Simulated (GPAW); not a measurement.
# Cost against accuracy in the optics of AlN, part 2 of 2

How far do the settings move the optical read-outs of AlN? The cell comes from an older database entry, whose edges can differ from later determinations, mostly by under a per cent.

GPAW 26.7.0; DFT, PBE, plane-wave PAW (GPAW data sets), scalar-relativistic, RPA, optical limit.

So far, electronic dielectric constant ε∞, mean over x, y and z (by symmetry where fewer were run): step 3 (dielectric function, RPA) 4.31.

The database entry behind the starting cell differs from later determinations by our own check (inner coordinate u about 0.002 short), so it need not match the best structure at ambient conditions.

## (7) ALDA kernel with scissors of 0.5 eV

Level of this step: DFT, PBE, plane-wave PAW (GPAW data sets), scalar-relativistic, linear-response TDDFT with the ALDA kernel, optical limit (GPAW).

df.py

```python
from gpaw.response.df import DielectricFunction

df = DielectricFunction('full.gpw', frequencies={'type': 'nonlinear', 'domega0': 0.03, 'omega2': 8},
                        ecut=70,
                        eta=0.12,
                        nbands=33,
                        eshift=0.5,
                        txt='df.txt')
for direction in ['x', 'z']:
    df.get_dielectric_function(xc='ALDA', direction=direction, filename=f'df_{direction}.csv')
```

The run is started by

```console
OMP_NUM_THREADS=1 python df.py
```

Numbers of over 12 decimals in the logs are rounded to 6 here.

Output:

```text
Using integrator: PointIntegrator
NonLinearFrequencyDescriptor(from 0.000 to 50.231 eV, 466 points)
Nonperiodic BCs:  [False False False]
Using integrator: PointIntegrator
NonLinearFrequencyDescriptor(from 0.000 to 50.231 eV, 466 points)
Nonperiodic BCs:  [False False False]

Calculating chi0 body with:
    Ground state adapter containing:
    Number of spins: 1
    Number of kpoints: 1008
    Number of irreducible kpoints: 112
    Number of completely occupied states: 8
    Number of partially occupied states: 8

    Linear response parametrization:
    q_c: [0.0, 0.0, 0.0]
[...]
Calculating chi0 optical extensions with:
    Ground state adapter containing:
    Number of spins: 1
    Number of kpoints: 1008
    Number of irreducible kpoints: 112
    Number of completely occupied states: 8
    Number of partially occupied states: 8

    Linear response parametrization:
    Number of frequency points: 466
    Planewave cutoff: 70.0
    Number of bands: 33
    Number of planewaves: 55
    Broadening (eta): 0.12
Integrating chi0 head and wings.

Symmetries of q_c:
    Direct symmetries (Uq -> q): 6
    Indirect symmetries (TUq -> q): 6
In total 12 allowed symmetries.

112 groups of equivalent kpoints. 88.888889% reduction.

Integral kind: spectral function wings
```

Elapsed: 19 s, on 1 thread of Arm Neoverse V1, shared host; peak memory 0.5 GiB.

Read-outs, printed or worked out from the files:

```
electronic dielectric constant ε∞, mean over x, y and z (by symmetry where fewer were run) : 4.287
main peak of Im epsilon, first axis                                                        : 8.441 eV
```

The runs together, line E ∥ x. Im ε, E ∥ x against photon energy; read off at these points:

```tsv
photon energy (eV)	base run	ALDA kernel with scissors of 0.5 eV
0.00	0	0
0.50	0.00538	0.00485
1.00	0.0111	0.00995
1.50	0.0175	0.0156
2.00	0.0251	0.0221
2.50	0.0349	0.0302
3.00	0.0486	0.0407
3.50	0.0707	0.0557
4.00	0.125	0.0804
4.50	0.343	0.142
5.00	0.855	0.388
5.50	0.966	0.983
6.00	2.46	1.14
6.50	4.36	2.89
7.00	5.70	5.31
7.50	6.58	6.87
8.00	8.34	7.48
8.50	6.34	8.63
8.58	6.49	7.80
9.00	4.88	6.41
9.50	3.99	4.56
10.00	3.73	3.80
10.50	3.73	3.79
10.88	4.33	3.86
11.00	3.99	3.88
11.50	3.43	4.18
12.00	4.02	3.64
12.50	4.35	4.25
13.00	4.36	4.58
13.50	3.53	4.51
```

ε∞ goes from 4.31 to 4.29 and the main peak goes from 7.97 to 8.44 eV, at about the same cost with the bands' step included (this step alone took 19 s, against 14 s). Kernel and scissors change together here, so their effects are mixed.

## (8) ALDA kernel with scissors of 1 eV

df.py, as its differences from that of step 7:

```diff
@@ -6,3 +6,3 @@
                         nbands=33,
-                        eshift=0.5,
+                        eshift=1,
                         txt='df.txt')
```

The run is started by

```console
OMP_NUM_THREADS=1 python df.py
```

Output:

```text
Using integrator: PointIntegrator
NonLinearFrequencyDescriptor(from 0.000 to 50.231 eV, 466 points)
Nonperiodic BCs:  [False False False]
Using integrator: PointIntegrator
NonLinearFrequencyDescriptor(from 0.000 to 50.231 eV, 466 points)
Nonperiodic BCs:  [False False False]

Calculating chi0 body with:
    Ground state adapter containing:
    Number of spins: 1
    Number of kpoints: 1008
    Number of irreducible kpoints: 112
    Number of completely occupied states: 8
    Number of partially occupied states: 8

    Linear response parametrization:
    q_c: [0.0, 0.0, 0.0]
[...]
Calculating chi0 optical extensions with:
    Ground state adapter containing:
    Number of spins: 1
    Number of kpoints: 1008
    Number of irreducible kpoints: 112
    Number of completely occupied states: 8
    Number of partially occupied states: 8

    Linear response parametrization:
    Number of frequency points: 466
    Planewave cutoff: 70.0
    Number of bands: 33
    Number of planewaves: 55
    Broadening (eta): 0.12
Integrating chi0 head and wings.

Symmetries of q_c:
    Direct symmetries (Uq -> q): 6
    Indirect symmetries (TUq -> q): 6
In total 12 allowed symmetries.

112 groups of equivalent kpoints. 88.888889% reduction.

Integral kind: spectral function wings
```

It took 19 s on 1 thread; peak memory 0.5 GiB.

Numbers from this step:

```
electronic dielectric constant ε∞, mean over x, y and z (by symmetry where fewer were run) : 4.121
main peak of Im epsilon, first axis                                                        : 8.943 eV
```

The runs together, line E ∥ x. Im ε, E ∥ x against photon energy; read off at these points:

```tsv
photon energy (eV)	base run	ALDA kernel with scissors of 1 eV
0.00	0	0
0.50	0.00538	0.00405
1.00	0.0111	0.00827
1.50	0.0175	0.0129
2.00	0.0251	0.0181
2.50	0.0349	0.0243
3.00	0.0486	0.0321
3.50	0.0707	0.0424
4.00	0.125	0.0572
4.50	0.343	0.0817
5.00	0.855	0.143
5.50	0.966	0.388
6.00	2.46	0.984
6.50	4.36	1.14
7.00	5.70	2.88
7.50	6.58	5.31
8.00	8.34	6.86
8.50	6.34	7.46
8.58	6.49	7.68
9.00	4.88	8.62
9.50	3.99	6.37
10.00	3.73	4.55
10.50	3.73	3.80
10.88	4.33	3.51
11.00	3.99	3.79
11.50	3.43	3.90
12.00	4.02	4.18
12.50	4.35	3.62
13.00	4.36	4.25
13.50	3.53	4.58
```

ε∞ goes from 4.31 to 4.12 and the main peak goes from 7.97 to 8.94 eV, at about the same cost with the bands' step included (this step alone took 19 s, against 14 s). Kernel and scissors change together here, so their effects are mixed.

## (9) The ladder

Times include the step that made the bands; memory is that of the last step alone.

Times are for 1 thread of Arm Neoverse V1, shared host. The series side by side:

```tsv
no.	run	electronic dielectric constant ε∞, mean over x, y and z (by symmetry where fewer were run)	main peak of Im epsilon, first axis (eV)	time	memory (GiB)
1	dielectric function, RPA	4.315	7.969	2.5 min	0.27
2	scissors of 2 eV	3.726	9.968	2.5 min	0.27
3	scissors of 3 eV	3.509	10.97	2.5 min	0.27
4	ALDA kernel	4.474	7.944	2.5 min	0.5
5	ALDA kernel with scissors of 0.5 eV	4.287	8.441	2.5 min	0.5
6	ALDA kernel with scissors of 1 eV	4.121	8.943	2.5 min	0.5
```

## (10) Outcome

| Item | Value |
| --- | --- |
| electronic dielectric constant ε∞, mean over x, y and z (by symmetry where fewer were run) (RPA) | 4.31 |
| main peak of Im epsilon, first axis | 7.97 eV |

ε∞ moves most in “scissors of 3 eV” (-19 %), “scissors of 2 eV” (-14 %) and “ALDA kernel with scissors of 1 eV” (-4 %). It changes by under 1 % in “ALDA kernel with scissors of 0.5 eV”. On the mesh the gap is 4.17 eV and the least direct gap 4.17 eV. Across the runs of step 9 the electronic dielectric constant ε∞, mean over x, y and z (by symmetry where fewer were run) runs from 3.51 (scissors of 3 eV) to 4.47 (ALDA kernel). In the base spectrum excitons and phonon-assisted transitions are missing; PBE gaps are as a rule too small, which pulls the onset down and ε∞ up. The sum runs over mesh points, so small or evenly spaced maxima can still be ripples of the mesh.

[Machine, clock and banner lines and Python warnings are left out of the logs.]

[Logs are printed without paths, hosts, clocks, repeated set-up lines and the standing remarks that a program may print on its own settings, such as how far it seeks lower states.]

[Hosts, paths, dates, database ids (printed as entryN), source tags and the programs' standing remarks are cut or masked in the printed files.]
